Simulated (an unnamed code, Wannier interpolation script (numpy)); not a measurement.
# Pt: cost and accuracy of the Hall conductivities, part 2 of 2

Cheaper and tighter settings are run for Pt. Which results move, and what do they cost?

unnamed code; PBE, plane waves, spinors with spin–orbit coupling; Wannier interpolation.

So far, spin Hall conductivity: step 4 (sums over the zone) 2244; step 7 (Berry-phase sums) 2214.

## (9) The Wannier set

Level of this step: PBE plane-wave DFT on spinors with spin-orbit coupling, PAW potentials; Wannier functions (unnamed code).

The Wannier step is made anew for this run.

Trial orbitals: Pt 6s, Pt 6p and Pt 5d (18 spinor functions). The windows are counted from the Fermi energy of the run before: outer to 40.8 eV above it, frozen to 4.0 eV.

File input.yaml:

```yaml
crystal:
  lattice:
    - [0.0, 1.9609, 1.9609]
    - [1.9609, 0.0, 1.9609]
    - [1.9609, 1.9609, 0.0]
  atoms:
    - { symbol: Pt, position: [0.0, 0.0, 0.0] }
kpoints:
  mp_grid: { grid: [12, 12, 12] }
scf:
  occupations: { method: fermi_dirac, width: 0.05 }
  n_extra_bands: 10
  max_iter: 120
hamiltonian:
  xc: pbe
magnetization:
  noncollinear: true
  spin_orbit: true
checkpoint:
  read: ck
output:
  wannier:
    kmesh: [7, 7, 7]
    projections:
      - { species: Pt, l: s, shell: 6 }
      - { species: Pt, l: p, shell: 6 }
      - { species: Pt, l: d, shell: 5 }
    seedname: w
    disentanglement: { window: [13.05, 64.26], frozen_window: [13.05, 27.5] }
```

Started as:

```bash
$ dft run input.yaml --threads 2 --pin off --max-ram 5120MiB --backend cpu --events-out ev --progress --plain --runs-dir out
```

Numbers of over 12 decimals in the logs are rounded to 6 here.

Output:

```text
[...]
Crystal: 1 atoms, lattice volume = 15.080 Å³
Basis set: ecut = 420 eV, 283 PW (Γ)
Bands: 28, of which v1, the nominal top of the filled ones, is band 18 counted from 1 (17 counted from 0)
Symmetry: 48 space group operations + 48 with time reversal
[...]
k-points: 72 of 1728
Projection manifold: j_resolved (fully-relativistic pseudo-atomic orbitals)
[...]
k-point 0: bands = [... 14 lower, 20.1604, 20.1604, 21.9850, 21.9850, 21.9850, 21.9850, 38.0421, 38.0421, ... 6 higher]
  k-point 1: bands = [... 14 lower, 20.2111, 20.2111, 21.8832, 21.8832, 21.9772, 21.9772, 38.4658, 38.4658, ... 6 higher]
  k-point 2: bands = [... 14 lower, 20.4296, 20.4296, 21.6889, 21.6889, 22.0550, 22.0550, 39.2051, 39.2051, ... 6 higher]
  k-point 71: bands = [... 14 lower, 21.5319, 21.5319, 23.9865, 23.9865, 30.5586, 30.5586, 30.9282, 30.9282, ... 6 higher]
[key lines of the parts left out:]
SCF converged after 2 iterations
Magnetization: |M| = 0.0000 μB,  M = (+0.0000, +0.0000, +0.0000) μB
Free energy (F): -12557.646606 eV
Fermi energy:    23.497468 eV
```

Elapsed: 12 s, on 2 threads of Arm Neoverse V2, shared host; peak memory 0.73 GiB.

The run wrote the overlaps, projections and energies for the next step.

## (10) Interpolation on dense meshes

The script again builds its own model from the overlaps and sums it.

File berry.in:

```
seed = w
model = projections
fermi_energy = 23.49747
temperature = 100
threads = 2
electrons = 10
meshes = 35 35 35  77 77 77  112 112 112
reduce_mesh = true
outer_window = 13.05 63.71
frozen_window = 13.05 27.50
subspace_iterations = 15
spread_steps = 150
start = atomic
broadening = 0.1
bands_file = bands.tsv
path = 0 0 0  0.5 0 0.5  0.625 0.25 0.625  0.375 0.375 0.75  0 0 0  0.5 0.5 0.5
check_window = 1.5
```

Started as:

```bash
$ python berry.py berry.in
```

Output:

```text
Wannier interpolation of Berry-phase quantities

 bands 44, functions 18, k-points 343 (7 7 7), neighbours 8
 states in the outer window: 32 to 34; frozen: 10 to 12
 subspace: Omega_I = 14.8485 A^2 after 15 iterations; least singular value of the projections 7.36e-02; spread descent 17 steps; share on the trial orbitals 0.9904
 total spread 24.0911 A^2
   n      centre (A)                     spread (A^2)
   1    0.0000    0.0000    0.0000     1.6316
   2    0.0000    0.0000    0.0000     1.6316
   3    0.0000    0.0000    0.0000     2.1308
   4    0.0000    0.0000    0.0000     2.1308
   5    0.0000    0.0000    0.0000     2.1309
   6    0.0000    0.0000    0.0000     2.1309
[...]
sums are averaged over 96 operations of the point group (48 with time reversal)
 Fermi level of the model for 10 electrons at 100 K: 23.4980 eV (+0 meV from the typed one)

 bands on the path within 1.5 eV of the Fermi level: miss against the run's own, r.m.s. 14.0 meV, largest 104 meV (478 levels)
 model ready after 8 s

 anomalous Hall conductivity at the Fermi level (S/cm)
   mesh            T = 0: yz          zx          xy    |  T: yz          zx          xy       seconds   points summed
   35   35   35          0.0         0.0         0.0  |         0.0         0.0         0.0      11.9     42875
   77   77   77          0.0         0.0         0.0  |         0.0         0.0         0.0       5.1     19208
  112  112  112          0.0         0.0         0.0  |         0.0         0.0         0.0      12.8     49735
 mesh 35 35 35: spin Hall z:xy x:yz y:zx    2195.6    2195.6    2195.6; orbital     530.1     530.1     530.1; Nernst   0.000   0.000   0.000
 mesh 77 77 77: spin Hall z:xy x:yz y:zx    2193.4    2193.4    2193.4; orbital     523.8     523.8     523.8; Nernst   0.000   0.000   0.000
 mesh 112 112 112: spin Hall z:xy x:yz y:zx    2195.0    2195.0    2195.0; orbital     529.5     529.5     529.5; Nernst   0.000   0.000   0.000
 largest part removed by the averaging on the shifted mesh 35 35 35 (noise of model and mesh): ahc 0, shc 3, ohc 17

 at the Fermi level, T = 100 K: states below 9.998, density of states 1.745 /eV a cell
[...]
plasma energies xx yy zz (eV):    7.483    7.483    7.483
[...]
spin Hall conductivity ((hbar/e) S/cm); rows current, columns field
   x         0.0        0.0        0.0
             0.0        0.0     2195.0
             0.0    -2195.0        0.0
   y         0.0        0.0    -2195.0
             0.0        0.0        0.0
          2195.0        0.0        0.0
   z         0.0     2195.0        0.0
         -2195.0        0.0        0.0
             0.0        0.0        0.0
 orbital (atom-centred) Hall conductivity ((hbar/e) S/cm); rows current, columns field
   x         0.0        0.0        0.0
             0.0        0.0      529.5
             0.0     -529.5        0.0
   y         0.0        0.0     -529.5
             0.0        0.0        0.0
           529.5        0.0        0.0
   z         0.0      529.5        0.0
          -529.5        0.0        0.0
             0.0        0.0        0.0
[...]
done after 38 s
```

Wall time 39 s (2 threads); peak memory 0.45 GiB.

The model follows the run's bands within 1.5 eV of the Fermi energy to 14 meV r.m.s. and 104 meV at worst, inside the 50 and 400 meV that were set as limits.

On the meshes from coarse to fine the spin Hall component z:xy at 100 K reads 2196, 2193 and 2195 (hbar/e) S/cm. The last step changes it by under 1 %, so at the Fermi energy the sum has settled for this model.

## (11) Trends

| run | spin Hall conductivity ((hbar/e) S/cm) | miss along the path near the Fermi energy, r.m.s. (eV) | core-minutes |
| --- | --- | --- | --- |
| 420 eV, SCF 7×7×7, Wannier 5×5×5 | 2244 | 0.0342 | 1.2 |
| 420 eV, SCF 9×9×9, Wannier 6×6×6 | 2214 | 0.0127 | 1.5 |
| 420 eV, SCF 12×12×12, Wannier 7×7×7 | 2195 | 0.0140 | 1.8 |

The runs together, line z:xy. The spin Hall conductivity, z:xy by shift of the Fermi energy, zero at the neutral filling; values in (hbar/e) S/cm:

```
shift of the Fermi energy (eV)  420 eV, SCF 7×7×7, Wannier 5×5×5  420 eV, SCF 9×9×9, Wannier 6×6×6  420 eV, SCF 12×12×12, Wannier 7×7×7
                         -1.50                              -509                              -422                                 -409
                         -1.40                              -275                              -222                                 -195
                         -1.30                              -155                              -108                                -72.3
                         -1.20                             -42.5                               6.1                                 41.3
                         -1.10                                77                               128                                  165
                         -1.00                               200                               258                                  290
                         -0.90                               342                               350                                  382
                         -0.80                               436                               461                                  494
                         -0.65                               620                               664                                  679
                         -0.55                               758                               801                                  810
                         -0.45                               904                               939                                  951
                         -0.35                              1108                              1129                                 1130
                         -0.25                              1440                              1423                                 1423
                         -0.15                              1829                              1814                                 1800
                         -0.05                              2144                              2134                                 2113
                          0.00                              2244                              2214                                 2195
                          0.05                              2262                              2227                                 2216
                          0.15                              2199                              2158                                 2158
                          0.25                              2075                              2032                                 2042
                          0.35                              1924                              1875                                 1890
                          0.45                              1743                              1705                                 1714
                          0.55                              1554                              1530                                 1544
                          0.65                              1381                              1359                                 1388
                          0.80                              1042                              1130                                 1170
                          0.90                               983                               969                                 1028
                          1.00                               873                               868                                  899
                          1.10                               798                               788                                  811
                          1.20                               731                               730                                  748
                          1.30                               675                               674                                  691
                          1.40                               628                               629                                  645
                          1.50                               581                               589                                  602
```

## (12) Summary of results

- spin Hall conductivity z:xy, 420 eV, SCF 7×7×7, Wannier 5×5×5: 2244 (hbar/e) S/cm
- spin Hall conductivity z:xy, 420 eV, SCF 9×9×9, Wannier 6×6×6: 2214 (hbar/e) S/cm
- spin Hall conductivity z:xy, 420 eV, SCF 12×12×12, Wannier 7×7×7: 2195 (hbar/e) S/cm

From the first to the last of the runs compared the spin Hall conductivity goes from 2244 to 2195 (hbar/e) S/cm, at 1.5 times the cost; the last two runs agree within 1 %. The key l_leaves_out is set in some of the runs alone, so the orbital Hall values in their logs rest on different operators. Only the intrinsic part is computed; wherever there are carriers, scattering adds side-jump and skew parts of either sign.

[Logs and program files are shortened in this print: banners, set-up blocks, solver, clock and traceback lines can be left out without a mark of their own.]

[Logs are printed without paths, hosts, clocks, repeated set-up lines and the standing remarks that a program may print on its own settings, such as how far it seeks lower states.]

[Hosts, paths, dates, database ids (printed as entryN), source tags and the programs' standing remarks are cut or masked in the printed files.]

[Where a cell is said to come from a database of computed structures, the database is the Materials Project.]

[Lattice constants of own cells that a recipe calls measured were typed without a cited source.]
